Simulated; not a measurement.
## Charge state +2 of V_O in AlBO3 (R-3c)

Aim: the structure, spin and electronic states of V_O in AlBO3 (R-3c) with charge +2. The model is a cell of 80 host atoms with 1 O taken out.

Main program and level: unnamed code; plane-wave PAW DFT, PBEsol; relaxation of all atoms of a supercell at fixed charge in a uniform background.

## (1) Set-up

The cell holds 79 atoms: 16 Al, 16 B and 47 O. Its edges and angles: a = 10.516 Å, b = 10.516 Å, c = 10.516 Å, α = 50.4°, β = 50.4°, γ = 50.4°. It derives from AlBO3 (space group R-3c). Nearest the centre at fractional (0.625, 0.471, 0.279): B62 at 1.38 Å, Al42 at 1.93 Å, Al70 at 1.93 Å, O26 at 2.39 Å, O79 at 2.39 Å, O67 at 2.68 Å, O28 at 2.68 Å, O45 at 2.68 Å. The cell carries charge +2.

Structure file:

```xyz
79
Lattice="4.4753 2.5838 9.1583 -4.4753 2.5838 9.1583 0.0000 -5.1676 9.1583" Properties=species:S:1:pos:R:3 pbc="T T T"
Al    0.0000    0.0000    0.0000
Al    0.0000    0.0000    6.8687
B     0.0000    0.0000    3.4343
B     0.0000    0.0000   10.3030
O    -1.5468    0.0953    8.0135
O     0.8559    1.2919    8.0135
O    -0.6909    1.3872    5.7239
O     1.5468   -0.0953    5.7239
O    -0.8559   -1.2919    5.7239
O     0.6909   -1.3872    8.0135
Al    0.0000   -2.5838    4.5791
Al    0.0000   -2.5838   11.4478
B     0.0000   -2.5838    8.0135
B     0.0000   -2.5838   14.8822
O    -1.5468   -2.4885   12.5926
O     0.8559   -1.2919   12.5926
O    -0.6909   -1.1966   10.3030
O     1.5468   -2.6791   10.3030
O    -0.8559   -3.8757   10.3030
O     0.6909   -3.9710   12.5926
Al   -2.2377    1.2919    4.5791
Al   -2.2377    1.2919   11.4478
B    -2.2377    1.2919    8.0135
B    -2.2377    1.2919   14.8822
O    -3.7845    1.3872   12.5926
O    -1.3817    2.5838   12.5926
O    -2.9285    2.6791   10.3030
O    -0.6909    1.1966   10.3030
O    -3.0936    0.0000   10.3030
O    -1.5468   -0.0953   12.5926
Al   -2.2377   -1.2919    9.1583
Al   -2.2377   -1.2919   16.0270
B    -2.2377   -1.2919   12.5926
B    -2.2377   -1.2919   19.4613
O    -3.7845   -1.1966   17.1717
O    -1.3817    0.0000   17.1717
O    -2.9285    0.0953   14.8822
O    -0.6909   -1.3872   14.8822
O    -3.0936   -2.5838   14.8822
O    -1.5468   -2.6791   17.1717
Al    2.2377    1.2919    4.5791
Al    2.2377    1.2919   11.4478
B     2.2377    1.2919    8.0135
B     2.2377    1.2919   14.8822
O     3.0936    2.5838   12.5926
O     1.5468    2.6791   10.3030
O     3.7845    1.1966   10.3030
O     1.3817    0.0000   10.3030
O     2.9285   -0.0953   12.5926
Al    2.2377   -1.2919    9.1583
Al    2.2377   -1.2919   16.0270
B     2.2377   -1.2919   12.5926
B     2.2377   -1.2919   19.4613
O     0.6909   -1.1966   17.1717
O     3.0936    0.0000   17.1717
O     1.5468    0.0953   14.8822
O     3.7845   -1.3872   14.8822
O     1.3817   -2.5838   14.8822
O     2.9285   -2.6791   17.1717
Al    0.0000    2.5838    9.1583
Al    0.0000    2.5838   16.0270
B     0.0000    2.5838   12.5926
B     0.0000    2.5838   19.4613
O    -1.5468    2.6791   17.1717
O     0.8559    3.8757   17.1717
O    -0.6909    3.9710   14.8822
O     1.5468    2.4885   14.8822
O    -0.8559    1.2919   14.8822
O     0.6909    1.1966   17.1717
Al    0.0000    0.0000   13.7374
Al    0.0000    0.0000   20.6061
B     0.0000    0.0000   17.1717
B     0.0000    0.0000   24.0404
O    -1.5468    0.0953   21.7509
O     0.8559    1.2919   21.7509
O    -0.6909    1.3872   19.4613
O     1.5468   -0.0953   19.4613
O    -0.8559   -1.2919   19.4613
O     0.6909   -1.3872   21.7509
```

Known beforehand: the electronic dielectric constant, (3.35, 3.35, 3.06), and the static one, (8.63, 8.63, 8.51), computed on the host (DFPT, PBEsol).

The cell's shortest repeat is 9.0 Å.

## (2) Geometry, PBEsol

Random displacements of about 0.05 Å break the site symmetry at the start, so that the relaxation can reach a distorted minimum if there is one. Forces are taken at one point at (¼, ¼, ¼). The cell holds 2 electrons fewer than the neutral one, with a uniform background that keeps it neutral on the whole.

qp2.relax/input.yaml reads:

```yaml
crystal:
  lattice:
    - [2.23765212, 1.29190906, 4.57913253]
    - [-2.23765212, 1.29190906, 4.57913253]
    - [0.0, -2.58381811, 4.57913253]
  atoms:
    - { symbol: Al, position: [0.0, 0.0, 0.0] }
    - { symbol: Al, position: [0.5, 0.5, 0.5] }
    - { symbol: B, position: [0.25, 0.25, 0.25] }
    - { symbol: B, position: [0.75, 0.75, 0.75] }
    - { symbol: O, position: [0.25, 0.941263, 0.558737] }
    - { symbol: O, position: [0.941263, 0.558737, 0.25] }
    - { symbol: O, position: [0.441263, 0.75, 0.058737] }
    - { symbol: O, position: [0.75, 0.058737, 0.441263] }
    - { symbol: O, position: [0.058737, 0.441263, 0.75] }
    - { symbol: O, position: [0.558737, 0.25, 0.941263] }
  supercell: [2, 2, 2]
  defects: [{ vacancy: 44 }]
total_charge: 2
basis:
  ecutwfc: 420
  xc_grid: 2
hamiltonian:
  xc: pbesol
kpoints:
  mp_grid: { grid: [1, 1, 1], shift: [0.25, 0.25, 0.25] }
scf:
  occupations: { method: fixed }
  max_iter: 100
output:
  forces: true
  charged_corrections:
    epsilon: [3.35, 3.35, 3.06]
    static_epsilon: [8.63, 8.63, 8.51]
    defect_position: [0.625, 0.471048, 0.278952]
relax:
  f_tol: 0.02
  max_steps: 60
  random_displacement: { amplitude: 0.05, seed: 7083 }
checkpoint:
  write: "../qp2.relax.run"
  compress: false
  write_wavefunctions: true
  write_every: 100000
```

Started as:

```bash
$ dft run input.yaml --threads 32 --pin off --max-ram 84787MiB --backend cuda --events-out ev --progress --plain --runs-dir out --max-vram 78GiB
```

Numbers of over 12 decimals in the logs are rounded to 6 here.

What it wrote:

```text
[... repeated set-up lines and file paths are left out, and long positions are rounded to six places ...]
Engine: dft, aarch64-unknown-linux-gnu
Pseudopotentials: kind: paw
Pseudopotential: Al, paw, valence charge 3, recommended cutoff 420 eV (normal), Al.paw
Pseudopotential: B, paw, valence charge 3, recommended cutoff 420 eV (normal), B.paw
Pseudopotential: O, paw, valence charge 6, recommended cutoff 420 eV (normal), O.paw
Functional definition: PBEsol
  exchange = pbesol_x
  correlation = pbesol_c
device memory: the entry about to start is reckoned to put 3.3 GiB on a device that reports 174.7 GiB free (of which the cap on the GPU budget leaves the run 78.0 GiB)
GPU FFT provider: cuFFT
GPU libraries: cuBLAS 13.8.1, cuFFT 12.4.0, cuSOLVER 12.3.2
GPU matrix products: emulated (plane waves: as basis.precision tells), large ones in fixed point in workspaces of 1.00 GiB
Crystal: 79 atoms, lattice volume = 635.403 Å³
Basis set: ecut = 420 eV, 12439 PW (Γ), exchange–correlation on 144×144×144 points (8 copies of the dense FFT grid, shifted against one another)
Bands: 267, of which v1, the nominal top of the filled ones, is band 188 counted from 1 (187 counted from 0)
Symmetry: 1 space group operations
k-points: 1
Non-local potential: Al, projectors of the file, l = 0: 2, l = 1: 2, l = 2: 1
Non-local potential: B, projectors of the file, l = 0: 2, l = 1: 2, l = 2: 1
Non-local potential: O, projectors of the file, l = 0: 2, l = 1: 2, l = 2: 1
PAW form: soft (Blöchl's): semilocal exchange-correlation on the pseudo side does not see the compensation charge
PAW frozen core: Al, regenerated for the run's functional, and the local potential with it (the file was generated under x = pbe(κ = 0.804, μ = 0.219515), c = pbe(β = 0.066725))
PAW frozen core: B, regenerated for the run's functional, and the local potential with it (the file was generated under x = pbe(κ = 0.804, μ = 0.219515), c = pbe(β = 0.066725))
PAW frozen core: O, regenerated for the run's functional, and the local potential with it (the file was generated under x = pbe(κ = 0.804, μ = 0.219515), c = pbe(β = 0.066725))
PAW one-centre angular grid: Al, 110 points (default); XC on 64 Gauss nodes
PAW one-centre angular grid: B, 110 points (default); XC on 64 Gauss nodes
PAW one-centre angular grid: O, 110 points (default); XC on 64 Gauss nodes
Initial density: superposition of atomic densities (neutral atoms scaled as one to the charged cell's electrons: chi_scale 0, normalization atom), corrected by the library's trained network
Initial wavefunctions: pseudopotential atomic-orbital guess
GPU buffer pool allocated for 373248 grid points (all kernels)
GPU transforms: local potential and band sums: pruned to the plane-wave sphere, on 72×72×72
Functional: x = pbesol(κ = 0.804, μ = 0.123457), c = pbesol(β = 0.046)
SCF iter   1: F=—  HF=-37305.797870 eV  |Δ(HF+E_count)|=         —  Δρ=1.62e-2  dr2=6.77e0  Hψ=841
preconditioner: auto → Resta (q_TF=auto, 2.500 Å⁻¹)  ε∞=3.6  [insulator: Δε(μ)=1.899 eV  Ē_g=17.636 eV  n_scr=180 (ndim 8)  ℏωp=28.6 eV  f_vac=0.000  ε∞_Penn≈3.6]
SCF iter   2: F=—  HF=-37304.073880 eV  |Δ(HF+E_count)|=    1.72e0  Δρ=8.81e-3  dr2=1.48e0  Hψ=279
SCF iter   3: F=—  HF=-37304.744430 eV  |Δ(HF+E_count)|=   6.71e-1  Δρ=2.93e-2  dr2=1.25e1  Hψ=383  recentre
SCF iter   4: F=—  HF=-37303.800044 eV  |Δ(HF+E_count)|=   9.44e-1  Δρ=5.39e-3  dr2=1.80e-1  Hψ=277
SCF iter   5: F=—  HF=-37303.843296 eV  |Δ(HF+E_count)|=   4.33e-2  Δρ=5.97e-3  dr2=6.41e-1  Hψ=336  recentre
SCF iter   6: F=—  HF=-37303.776251 eV  |Δ(HF+E_count)|=   6.70e-2  Δρ=3.37e-3  dr2=1.43e-1  Hψ=336
SCF iter   7: F=—  HF=-37303.784407 eV  |Δ(HF+E_count)|=   8.16e-3  Δρ=3.91e-3  dr2=2.56e-1  Hψ=194
SCF iter   8: F=—  HF=-37303.771941 eV  |Δ(HF+E_count)|=   1.25e-2  Δρ=2.66e-3  dr2=1.07e-1  Hψ=193
SCF iter   9: F=—  HF=-37303.766978 eV  |Δ(HF+E_count)|=   4.96e-3  Δρ=1.11e-3  dr2=1.39e-2  Hψ=192
SCF iter  10: F=—  HF=-37303.772574 eV  |Δ(HF+E_count)|=   5.60e-3  Δρ=7.77e-3  dr2=1.08e0  Hψ=195  recentre
SCF iter  11: F=—  HF=-37303.765613 eV  |Δ(HF+E_count)|=   6.96e-3  Δρ=9.33e-4  dr2=1.13e-2  Hψ=193
SCF iter  12: F=—  HF=-37303.765432 eV  |Δ(HF+E_count)|=   1.81e-4  Δρ=5.57e-4  dr2=4.50e-3  Hψ=192
SCF iter  13: F=—  HF=-37303.767071 eV  |Δ(HF+E_count)|=   1.64e-3  Δρ=6.70e-4  dr2=7.67e-3  Hψ=267
SCF iter  14: F=—  HF=-37303.767040 eV  |Δ(HF+E_count)|=   3.10e-5  Δρ=6.58e-4  dr2=7.52e-3  Hψ=192
SCF iter  15: F=—  HF=-37303.767001 eV  |Δ(HF+E_count)|=   3.91e-5  Δρ=6.08e-4  dr2=6.56e-3  Hψ=192
SCF iter  16: F=—  HF=-37303.766898 eV  |Δ(HF+E_count)|=   1.04e-4  Δρ=3.80e-4  dr2=2.61e-3  Hψ=192
SCF iter  17: F=—  HF=-37303.766825 eV  |Δ(HF+E_count)|=   7.23e-5  Δρ=1.02e-4  dr2=1.66e-4  Hψ=192
SCF iter  18: F=—  HF=-37303.766822 eV  |Δ(HF+E_count)|=   3.22e-6  Δρ=7.28e-5  dr2=8.70e-5  Hψ=192
SCF iter  19: F=-37303.766815 eV  HF=-37303.766821 eV  |Δ(HF+E_count)|=   1.43e-6  Δρ=2.02e-5  dr2=6.55e-6  Hψ=591
SCF 1 converged in 19 iterations: F = -37303.766815 eV  dr2 = 6.55e-6
  greatest PAW one-centre occupation: 0.866 electrons in one spin orbital (limit 2), on the O atom at site 25 (counted from 0), in its partial waves of l = 0
relax step   1: F+E_penalty+E_count = -37303.76681505 eV  Δ(F+E_penalty+E_count) = +0.000e0 eV  max|allowed force component| = 4.279e0 eV/Å  Δτ_max = 0.0000 Å  (19 SCF iters, dr2 threshold 1.00e-5 eV, accepted)
[... the SCF cycles and remarks between the steps are left out from here to the last step ...]
relax step   2: F+E_penalty+E_count = -37306.87793919 eV  Δ(F+E_penalty+E_count) = -3.111e0 eV  max|allowed force component| = 4.129e0 eV/Å  Δτ_max = 0.1473 Å  (6 SCF iters, dr2 threshold 1.00e-4 eV, accepted)
relax step   3: F+E_penalty+E_count = -37308.88274726 eV  Δ(F+E_penalty+E_count) = -2.005e0 eV  max|allowed force component| = 1.474e0 eV/Å  Δτ_max = 0.1994 Å  (6 SCF iters, dr2 threshold 1.00e-4 eV, accepted)
relax step   4: F+E_penalty+E_count = -37309.19307710 eV  Δ(F+E_penalty+E_count) = -3.103e-1 eV  max|allowed force component| = 1.166e0 eV/Å  Δτ_max = 0.0627 Å  (5 SCF iters, dr2 threshold 1.00e-4 eV, accepted)
relax step   5: F+E_penalty+E_count = -37309.25426164 eV  Δ(F+E_penalty+E_count) = -6.118e-2 eV  max|allowed force component| = 1.459e0 eV/Å  Δτ_max = 0.2000 Å  (6 SCF iters, dr2 threshold 1.00e-4 eV, accepted)
relax step   6: F+E_penalty+E_count = -37309.37210179 eV  Δ(F+E_penalty+E_count) = -1.178e-1 eV  max|allowed force component| = 2.589e-1 eV/Å  Δτ_max = 0.0445 Å  (5 SCF iters, dr2 threshold 1.00e-4 eV, accepted)
relax step   7: F+E_penalty+E_count = -37309.38084991 eV  Δ(F+E_penalty+E_count) = -8.748e-3 eV  max|allowed force component| = 1.212e-1 eV/Å  Δτ_max = 0.0202 Å  (5 SCF iters, dr2 threshold 4.19e-6 eV, accepted)
relax step   8: F+E_penalty+E_count = -37309.38379007 eV  Δ(F+E_penalty+E_count) = -2.940e-3 eV  max|allowed force component| = 3.780e-2 eV/Å  Δτ_max = 0.0132 Å  (5 SCF iters, dr2 threshold 9.18e-7 eV, accepted)
relax step   9: F+E_penalty+E_count = -37309.38523658 eV  Δ(F+E_penalty+E_count) = -1.447e-3 eV  max|allowed force component| = 8.725e-2 eV/Å  Δτ_max = 0.0227 Å  (6 SCF iters, accepted)
relax step  10: F+E_penalty+E_count = -37309.39173657 eV  Δ(F+E_penalty+E_count) = -6.500e-3 eV  max|allowed force component| = 2.252e-1 eV/Å  Δτ_max = 0.0509 Å  (6 SCF iters, dr2 threshold 7.41e-7 eV, accepted)
relax step  11: F+E_penalty+E_count = -37309.42530940 eV  Δ(F+E_penalty+E_count) = -3.357e-2 eV  max|allowed force component| = 4.511e-1 eV/Å  Δτ_max = 0.0991 Å  (5 SCF iters, dr2 threshold 5.07e-5 eV, accepted)
relax step  12: F+E_penalty+E_count = -37309.58503040 eV  Δ(F+E_penalty+E_count) = -1.597e-1 eV  max|allowed force component| = 7.362e-1 eV/Å  Δτ_max = 0.1953 Å  (6 SCF iters, dr2 threshold 1.00e-4 eV, accepted)
relax step  13: F+E_penalty+E_count = -37309.70491206 eV  Δ(F+E_penalty+E_count) = -1.199e-1 eV  max|allowed force component| = 1.225e0 eV/Å  Δτ_max = 0.0799 Å  (5 SCF iters, dr2 threshold 1.00e-4 eV, accepted)
relax step  14: F+E_penalty+E_count = -37309.96471900 eV  Δ(F+E_penalty+E_count) = -2.598e-1 eV  max|allowed force component| = 1.286e0 eV/Å  Δτ_max = 0.1917 Å  (5 SCF iters, dr2 threshold 1.00e-4 eV, accepted)
relax step  15: F+E_penalty+E_count = -37310.03236595 eV  Δ(F+E_penalty+E_count) = -6.765e-2 eV  max|allowed force component| = 6.802e-1 eV/Å  Δτ_max = 0.0733 Å  (5 SCF iters, dr2 threshold 1.00e-4 eV, accepted)
relax step  16: F+E_penalty+E_count = -37309.97634637 eV  Δ(F+E_penalty+E_count) = +5.602e-2 eV  max|allowed force component| = 7.026e-1 eV/Å  Δτ_max = 0.1091 Å  (5 SCF iters, dr2 threshold 1.00e-4 eV, rejected (line search))
relax step  17: F+E_penalty+E_count = -37310.04993430 eV  Δ(F+E_penalty+E_count) = -1.757e-2 eV  max|allowed force component| = 6.938e-1 eV/Å  Δτ_max = 0.0402 Å  (8 SCF iters, accepted)
relax step  18: F+E_penalty+E_count = -37310.06678113 eV  Δ(F+E_penalty+E_count) = -1.685e-2 eV  max|allowed force component| = 5.572e-2 eV/Å  Δτ_max = 0.0328 Å  (4 SCF iters, dr2 threshold 1.00e-4 eV, accepted)
relax step  19: F+E_penalty+E_count = -37310.06678586 eV  Δ(F+E_penalty+E_count) = -4.737e-6 eV  max|allowed force component| = 5.440e-2 eV/Å  Δτ_max = 0.0000 Å  (4 SCF iters, accepted)
relax step  20: F+E_penalty+E_count = -37310.06727494 eV  Δ(F+E_penalty+E_count) = -4.891e-4 eV  max|allowed force component| = 7.436e-2 eV/Å  Δτ_max = 0.0110 Å  (6 SCF iters, accepted)
relax step  21: F+E_penalty+E_count = -37310.06776112 eV  Δ(F+E_penalty+E_count) = -4.862e-4 eV  max|allowed force component| = 6.049e-3 eV/Å  Δτ_max = 0.0041 Å  (4 SCF iters, dr2 threshold 5.27e-6 eV, accepted)
iter 1 solved again at ethr=2.10e-10 eV; its pass at ethr=3.10e-3 eV (dr2=7.90e-7 eV) is discarded
SCF iter   1: F=—  HF=-37310.067688 eV  |Δ(HF+E_count)|=         —  Δρ=1.06e-5  dr2=7.90e-7  Hψ=608
SCF iter   2: F=—  HF=-37310.067761 eV  |Δ(HF+E_count)|=   7.30e-5  Δρ=6.00e-6  dr2=2.91e-7  Hψ=290
SCF iter   3: F=-37310.067761 eV  HF=-37310.067761 eV  |Δ(HF+E_count)|=   6.14e-9  Δρ=3.64e-6  dr2=7.63e-8  Hψ=792
SCF 22 converged in 3 iterations: F = -37310.067761 eV  dr2 = 7.63e-8
relax step  22: F+E_penalty+E_count = -37310.06776131 eV  Δ(F+E_penalty+E_count) = -1.872e-7 eV  max|allowed force component| = 6.163e-3 eV/Å  Δτ_max = 0.0000 Å  (3 SCF iters, accepted)
NSCF: frozen V_eff on 1 k-points
the band table was solved once a step of the walk had ended and its energy, with any forces and stress, was formed, with the checks that follow a solve (1635 applications of the Hamiltonian). They found nothing against the state; [...]
SCF converged after 3 iterations
Free energy (F): -37310.067761 eV
Harris-Foulkes:  -37310.067761 eV  (|F-HF|=5.06e-8)
Internal energy: -37310.067761 eV  (E = F + TS)
E sigma→0 (E₀):  -37310.067761 eV
Fermi energy:    7.020672 eV
--- Per-component energies (eV) ---
  E_band       = -97.734613
  E_kinetic    = 9531.083337
  E_local      = -16807.647046  (includes V_loc(G=0)·N_el)
  E_nonlocal   = 2608.029541
  E_hartree    = 5940.170001
  E_xc         = -4577.070223
  E_vxc        = -5487.390853  (∫ρ·V_xc dr)
  E_paw        = -15679.747737  (= ΣΔE_a)
  E_vpaw       = -1822.269039  (= ΣTr[D̂ρ^β])
  E_aug_tail   = 0.119699  (compensation charges beyond the density's cutoff)
  E_ewald      = -18327.205464
  E_core_change = 2.200131  (= ΣΔE_core)
  E_smearing   = -0.000000  (= −TS)
  E_closure    = -0.000000  (closes the sum)
  E_deformation_potential = 34.043032  (in the stress; not in F)
  Σ components = -37310.067761   (vs F -37310.067761, Δ=0.00e0)
--- Forces (eV/Å), atoms counted from 1 ---
  atom   1  Al    -0.00027592    -0.00049076     0.00132500
  atom   2  Al     0.00013389     0.00125190     0.00258582
  [... 4 atoms left out ...]
  [... 73 more lines of this table ...]
  max |Σ_I F_I| component: 2.75e-5 eV/Å
--- Charged-cell corrections in eV (Makov–Payne, q = +2.000 e, ε = [8.630, 8.630, 8.510]) ---
  F (periodic)     = -37310.067761  (uncorrected; the corrections below are reported, never added to it)
  E_corr1          = +1.115428  (monopole, q²α_M/2ε̄L, of the cell on which ε is isotropic)
  F Makov-Payne    = -37308.952333  (F + E_corr1; no measured alignment; for a localised charge, not one spread in a band: unchecked)
  no potential alignment in this run, which stands beside a crystal: run the host's input off dft write-host-input, and read the two finished runs by dft place-levels (neither reads a slab, a wire or a sheet, whose cell leaves a vacuum)
--- Band table (eV) ---
  k-point 0: bands = ["-13.6613", "-13.0429", "-12.7681", "-12.3381", "-12.2255", "-12.1628", "-12.1461", "-12.1285", "-12.0905", [... rest cut ...]
--- Relaxed structure (22 steps of the walk, 21 accepted, 0 SCFs on fresh bases) ---
  F+E_penalty+E_count = -37310.06776131 eV   max|allowed force component| = 6.163e-3 eV/Å
  atoms:
    - { symbol: Al, position: [0.003736, -0.006670, -0.002398] }
    - { symbol: Al, position: [0.247342, 0.248609, 0.257188] }
    [... 4 atoms left out ...]
  [... 73 more lines of this table ...]
```

Run time: 11 s. Hardware: 1 × NVIDIA GB200 with 32 threads of Arm Neoverse V2, shared host; peak memory 1.4 GiB.

Step by step:

```csv
step,energy less that of the first step (eV),largest force component (eV/Å)
1,0.0000,4.2785
2,-3.1111,4.1294
3,-5.1159,1.4744
4,-5.4263,1.1661
5,-5.4874,1.4593
6,-5.6053,0.2589
7,-5.6140,0.1212
8,-5.6170,0.0378
9,-5.6184,0.0872
10,-5.6249,0.2252
11,-5.6585,0.4511
12,-5.8182,0.7362
13,-5.9381,1.2248
14,-6.1979,1.2862
15,-6.2656,0.6802
16,-6.2095,0.7026
17,-6.2831,0.6938
18,-6.3000,0.0557
19,-6.3000,0.0544
20,-6.3005,0.0744
21,-6.3009,0.0060
22,-6.3009,0.0062
```

Relaxation step 16 was tried and not accepted.

The atoms that moved most (Å, from the sites as typed, ahead of the random displacement, the mean shift of all atoms taken out):

```
atom      dx      dy      dz  length
 B62  -0.339   0.727   0.625   1.017
 O66   0.045  -0.053  -0.326   0.333
Al42   0.194  -0.003  -0.203   0.280
Al70  -0.110  -0.182   0.176   0.276
Al41  -0.246   0.037  -0.008   0.249
 O26  -0.031   0.087   0.128   0.158
 O47   0.100  -0.004  -0.106   0.146
 O28   0.077   0.021   0.122   0.146
```

The largest force component ends at 0.0062 eV/Å, within the tolerance of 0.02 eV/Å. The energy fell by 6.30 eV, counted from the randomly displaced start.

Neighbours of the ideal centre at the end:

```
atom  distance (Å)
Al70         2.200
Al42         2.204
 B62         2.270
 O79         2.421
 O26         2.467
 O28         2.535
 O67         2.552
 O16         2.601
 O49         2.607
 O45         2.633
 O30         2.647
```

Among the atoms that came to bonding distance: B62–O66 1.50 Å (from 2.76).

## (3) Results

```json
{"charge": "+2", "total moment": "none, the run has no spin polarisation", "energy gained in the first finished relaxation of this state as set up": "6.30 eV, from the randomly displaced start", "largest displacement from the ideal sites": "1.02 Å", "atoms nearest to the centre": "Al 2.20, Al 2.20, B 2.27, O 2.42, O 2.47, O 2.53, O 2.55 Å"}
```

**Reading.** At charge +2 the cell relaxes by 6.30 eV from its start (a figure that depends in part on that start) in its first finished relaxation; after the last one (PBEsol) atoms stand up to 1.02 Å from the ideal sites. The energy fell by 6.301 eV from the randomly displaced start; against the sites as typed, B62 ends farthest off, by 1.02 Å, once the mean shift is taken out. The character of the states at the filling edge was not obtained, because no run with that analysis finished for this charge. Keep in mind: one k-point off the zone centre stands for the whole zone; the images are only 9.0 Å apart; PBEsol makes the gap too small and tends to spread out bound carriers.

[Logs are printed without paths, hosts, clocks, repeated set-up lines and the standing remarks that a program may print on its own settings, such as how far it seeks lower states.]

[Hosts, paths, dates, database ids (printed as entryN), source tags and the programs' standing remarks are cut or masked in the printed files.]

[A defect's name tells the site on which it was built; relaxed atoms can leave that site.]

[For some hosts the program warned that the k-mesh of the response run may be too coarse for force constants and the static dielectric constant; such warnings are not shown here.]
